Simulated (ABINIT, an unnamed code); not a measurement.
# A GW chain in ABINIT: Mg2Si (Fm-3m)

How does a plane-wave GW calculation on Mg2Si (Fm-3m) run from the first input to the gap?

Calculated with ABINIT 10.8.3; PBE and many-body steps on it, plane waves.

## 1. Starting point

The structure is cubic, space group Fm-3m (No. 225). The conventional cell has a = 6.350 Å, b = 6.350 Å, c = 6.350 Å, α = 90.00°, β = 90.00°, γ = 90.00°. Mg has 4 Si at 2.75 Å nearest. Nearest to Si lie 8 Mg at 2.75 Å. Farther neighbours are not listed.

The cell and positions come from the Crystallography Open Database and are kept as given unless a step says otherwise.

## 2. Ground state

This step: ABINIT 10.8.3; DFT, PBE, plane waves, norm-conserving pseudopotentials.

The ground-state density comes first.

run.abi reads:

```
acell 3*1.0 Angstrom
rprim 
  -0.000000000000 3.175000000000 3.175000000000
  3.175000000000 -0.000000000000 3.175000000000
  3.175000000000 3.175000000000 -0.000000000000
ntypat 2
znucl 12 14
natom 3
typat 1 1 2
xred 
  0.250000000000 0.250000000000 0.250000000000
  0.750000000000 0.750000000000 0.750000000000
  0.000000000000 0.000000000000 0.000000000000
pp_dirpath "pseudos"
pseudos "Mg.upf, Si.upf"
ecut 38
ngkpt 6 6 6
nshiftk 1
shiftk 0 0 0
kptopt 1
chksymbreak 0
nband 17
occopt 1
tolvrs 1e-10
nstep 60
prtwf 0
optforces 0
optstress 0
indata_prefix "in"
outdata_prefix "out"
tmpdata_prefix "tmp"
```

On the command line:

```sh
$ OMP_NUM_THREADS=1 mpirun -n 4 abinit run.abi > log
```

Numbers of over 12 decimals in the logs are rounded to 6 here.

Output:

```text
.Version 10.8.3 of ABINIT. v10.8.2 released Aug 2026.

 Symmetries : space group Fm -3 m (#225); Bravais cF (face-center cubic)
================================================================================
 Values of the parameters that define the memory need of the present run
     intxc =       0    ionmov =       0      iscf =       7    lmnmax =       6
     lnmax =       6     mgfft =      48  mpssoang =       3    mqgrid =    3001
     natom =       3  nloc_mem =       1    nspden =       1   nspinor =       1
    nsppol =       1      nsym =      48    n1xccc =    2501    ntypat =       2
    occopt =       1   xclevel =       2
-    mband =          17        mffmem =           1         mkmem =           4
       mpw =        4852          nfft =      110592          nkpt =          16
================================================================================
  Rough estimation (10% accuracy) of disk space for files :
================================================================================

--------------------------------------------------------------------------------
------------- Echo of variables that govern the present computation ------------
--------------------------------------------------------------------------------
 -outvars: echo values of preprocessed input variables --------
            acell      1.8897261259E+00  1.8897261259E+00  1.8897261259E+00 Bohr

      chksymbreak           0
             ecut      3.80000000E+01 Hartree
-          fftalg         312

              ixc     -101130
              kpt      0.00000000E+00  0.00000000E+00  0.00000000E+00
                       1.66666667E-01  0.00000000E+00  0.00000000E+00
                       3.33333333E-01  0.00000000E+00  0.00000000E+00
                       5.00000000E-01  0.00000000E+00  0.00000000E+00
                       1.66666667E-01  1.66666667E-01  0.00000000E+00
                       3.33333333E-01  1.66666667E-01  0.00000000E+00
                       5.00000000E-01  1.66666667E-01  0.00000000E+00
                      -3.33333333E-01  1.66666667E-01  0.00000000E+00
                      -1.66666667E-01  1.66666667E-01  0.00000000E+00
   [... 5 further rows ...]
                      -3.33333333E-01  3.33333333E-01  1.66666667E-01
                      -3.33333333E-01  5.00000000E-01  1.66666667E-01
         kptrlatt        6    0    0      0    6    0      0    0    6
          kptrlen      5.09106738E+01
P           mkmem           4
            natom           3
            nband          17
            ngfft          48      48      48
             nkpt          16
            nstep          60
             nsym          48
           ntypat           2
              occ      2.000000  2.000000  2.000000  2.000000  2.000000  2.000000
                       2.000000  2.000000  2.000000  2.000000  2.000000  2.000000
                       0.000000  0.000000  0.000000  0.000000  0.000000
        optforces           0
        optstress           0
            prtwf           0
            rprim     -0.0000000000E+00  3.1750000000E+00  3.1750000000E+00
[...]
spgroup         225

           tolvrs      1.00000000E-10

             xred      2.5000000000E-01  2.5000000000E-01  2.5000000000E-01
[...]
znucl       12.00000   14.00000

================================================================================

 chkinp: Checking input parameters for consistency.

================================================================================
== DATASET  1 ==================================================================
-   mpi_nproc: 4, omp_nthreads: 1 (-1 if OMP is not activated)

--- !DatasetInfo
iteration_state: {dtset: 1, }
dimensions: {natom: 3, nkpt: 16, mband: 17, nsppol: 1, nspinor: 1, nspden: 1, mpw: 4852, }
cutoff_energies: {ecut:  38.0, pawecutdg:  -1.0, }
electrons: {nelect:   2.40000000E+01, charge:   0.00000000E+00, occopt:   1.00000000E+00, tsmear:   1.00000000E-02, }

 Real(R)+Recip(G) space primitive vectors, cartesian coordinates (Bohr,Bohr^-1):
 R(1)=  0.0000000  5.9998804  5.9998804  G(1)= -0.0833350  0.0833350  0.0833350
 R(2)=  5.9998804  0.0000000  5.9998804  G(2)=  0.0833350 -0.0833350  0.0833350
 R(3)=  5.9998804  5.9998804  0.0000000  G(3)=  0.0833350  0.0833350 -0.0833350
 Unit cell volume ucvol=  4.3197418E+02 bohr^3
 Angles (23,13,12)=  6.00000000E+01  6.00000000E+01  6.00000000E+01 degrees

 getcut: wavevector=  0.0000  0.0000  0.0000  ngfft=  48  48  48
         ecut(hartree)=     38.000   => boxcut(ratio)=   2.03858

--- Pseudopotential description ------------------------------------------------
- Mg Generated using ONCVPSP code by D. R. Hamann
- 12.00000  10.00000  171031                  znucl, zion, pspdat
12 -101130 1 -1 1510                          pspcod,pspxc,lmax,lloc,mmax
     nproj     2     2     0
  pspatm : epsatm=    9.22893308
         --- l  ekb(1:nproj) -->
[...]
pspatm: atomic psp has been read  and splines computed

- Si Generated using ONCVPSP code by D. R. Hamann
- 14.00000   4.00000  171031                  znucl, zion, pspdat
12 -101130 2 -1 1510                          pspcod,pspxc,lmax,lloc,mmax
     nproj     2     2     2
  pspatm : epsatm=    9.34321561
         --- l  ekb(1:nproj) -->
[...]
pspatm: atomic psp has been read  and splines computed

   6.67225963E+02                                ecore*ucvol(ha*bohr**3)
--------------------------------------------------------------------------------

_setup2: Arith. and geom. avg. npw (full set) are    4834.755    4834.745

================================================================================

--- !BeginCycle
iteration_state: {dtset: 1, }
solver: {iscf: 7, nstep: 60, nline: 4, wfoptalg: 0, }
tolerances: {tolvrs: 1.00E-10, }

     iter   Etot(hartree)      deltaE(h)  residm     vres2
 ETOT  1  -122.95561708975    -1.230E+02 2.446E-01 2.192E+02
 ETOT  2  -123.03980358774    -8.419E-02 4.649E-03 2.455E+00
 ETOT  3  -123.04006110809    -2.575E-04 9.601E-04 7.374E-02
 ETOT  4  -123.04006924573    -8.138E-06 4.068E-04 6.448E-03
 ETOT  5  -123.04007080526    -1.560E-06 9.430E-05 3.578E-04
 ETOT  6  -123.04007083043    -2.517E-08 1.900E-04 2.464E-05
 ETOT  7  -123.04007083137    -9.430E-10 2.941E-05 7.412E-07
 ETOT  8  -123.04007083139    -2.110E-11 5.923E-05 6.525E-09
 ETOT  9  -123.04007083140    -5.130E-12 8.535E-06 5.730E-11

 At SCF step    9       vres2   =  5.73E-11 < tolvrs=  1.00E-10 =>converged.

--- !ResultsGS
iteration_state: {dtset: 1, }
comment   : Summary of ground state results
lattice_vectors:
- [ -0.0000000,   5.9998804,   5.9998804, ]
- [  5.9998804,  -0.0000000,   5.9998804, ]
- [  5.9998804,   5.9998804,  -0.0000000, ]
lattice_lengths: [   8.48511,    8.48511,    8.48511, ]
lattice_angles: [ 60.000,  60.000,  60.000, ] # degrees, (23, 13, 12)
lattice_volume:   4.3197418E+02
convergence: {deltae: -5.130E-12, res2:  5.730E-11, residm:  8.535E-06, diffor:  0.000E+00, }
etotal    :  -1.23040071E+02
entropy   :   0.00000000E+00
fermie    :   1.51128634E-01
cartesian_stress_tensor: null
pressure_GPa: null
xred      :
- [  2.5000E-01,   2.5000E-01,   2.5000E-01, Mg]
- [  7.5000E-01,   7.5000E-01,   7.5000E-01, Mg]
- [  0.0000E+00,   0.0000E+00,   0.0000E+00, Si]
cartesian_forces: null
force_length_stats: {min: null, max: null, mean: null, }

 Integrated electronic density in atomic spheres:
 ------------------------------------------------
 Atom  Sphere_radius  Integrated_density
[...]
2        2.00000          8.29903553
    3        2.00000          1.73912541
================================================================================

 ----iterations are completed or convergence reached----

 Mean square residual over all n,k,spin=   80.745E-09; max=  85.352E-07
 reduced coordinates (array xred) for    3 atoms
       0.250000000000      0.250000000000      0.250000000000
       0.750000000000      0.750000000000      0.750000000000
       0.000000000000      0.000000000000      0.000000000000
 rms dE/dt=  0.0000E+00; max dE/dt=  0.0000E+00; dE/dt below (all hartree)
    1       0.000000000000      0.000000000000      0.000000000000
    2       0.000000000000      0.000000000000      0.000000000000
    3       0.000000000000      0.000000000000      0.000000000000

 cartesian coordinates (angstrom) at end:
    1      1.587500     1.587500     1.587500
    2      4.762500     4.762500     4.762500
    3      0.000000     0.000000     0.000000
 length scales=  1.889726125908  1.889726125908  1.889726125908 bohr
              =  1.000000000000  1.000000000000  1.000000000000 angstroms
 prteigrs : about to open file out_EIG
 Fermi (or HOMO) energy (hartree) =   0.15113   Average Vxc (hartree)=  -0.32806
 Eigenvalues (hartree) for nkpt=  16  k points:
 kpt#   1, nband= 17, wtk=  0.00463, kpt=  0.0000  0.0000  0.0000 (reduced coord)
  -2.64100   -2.64089   -1.42005   -1.42005   -1.42005   -1.41952   -1.41952   -1.41952
  -0.18403    0.15113    0.15113    0.15113    0.21953    0.24535    0.24535    0.24535
   0.35959
 prteigrs : prtvol=0 or 1, do not print more k-points.

--- !EnergyTerms
iteration_state     : {dtset: 1, }
comment             : Components of total free energy in Hartree
kinetic             :  6.94273588482944E+01
hartree             :  4.62183647429203E+01
xc                  : -1.74090552035716E+01
Ewald energy        : -5.56922155105873E+01
psp_core            :  1.54459686978401E+00
local_psp           : -1.31589280604724E+02
non_local_psp       : -3.55398399735147E+01
total_energy        : -1.23040070831399E+02
total_energy_eV     : -3.34809089112606E+03
band_energy         : -2.74835027617160E+01

== END DATASET(S) ==============================================================
================================================================================

 -outvars: echo values of variables after computation  --------
           etotal     -1.2304007083E+02
            nband          17
             nkpt          16
          spgroup         225
 [... the other variables as echoed above ...]

 Calculation completed.
```

It took 12 s on 4 MPI ranks of Arm Neoverse V1, shared host; peak memory 0.35 GiB; 46 s of CPU time.

This step gave:

```yaml
total_energy: -3348.0909 eV
gap: 0.2027 eV
k_of_the_valence_top: 0, 0, 0
k_of_the_conduction_bottom: 0.5, 0.5, 0
least_direct_gap: 1.861 eV
```

The gap is indirect, with the least direct gap 1.66 eV higher.

(Continued in part 2 of 3.)

[Paths, hosts, dates, memory and timing lines, banners, echoed tables and standing remarks are left out of the program output.]

[Logs are printed without paths, hosts, clocks, repeated set-up lines and the standing remarks that a program may print on its own settings, such as how far it seeks lower states.]

[Runs of the session that timed out or met a known fault of the program may be left out.]

[Hosts, paths, dates, database ids (printed as entryN), source tags and the programs' standing remarks are cut or masked in the printed files.]

[G0W0 gaps are taken among the corrected bands and points alone; a level outside them can change the order at an edge.]

[Where the unnamed code stands beside ABINIT at settings called matched, ABINIT's density can come from a denser mesh and the files from another edition; pairs whose starting gaps differed by over 0.03 eV were left out, so agreement reads better than it is.]
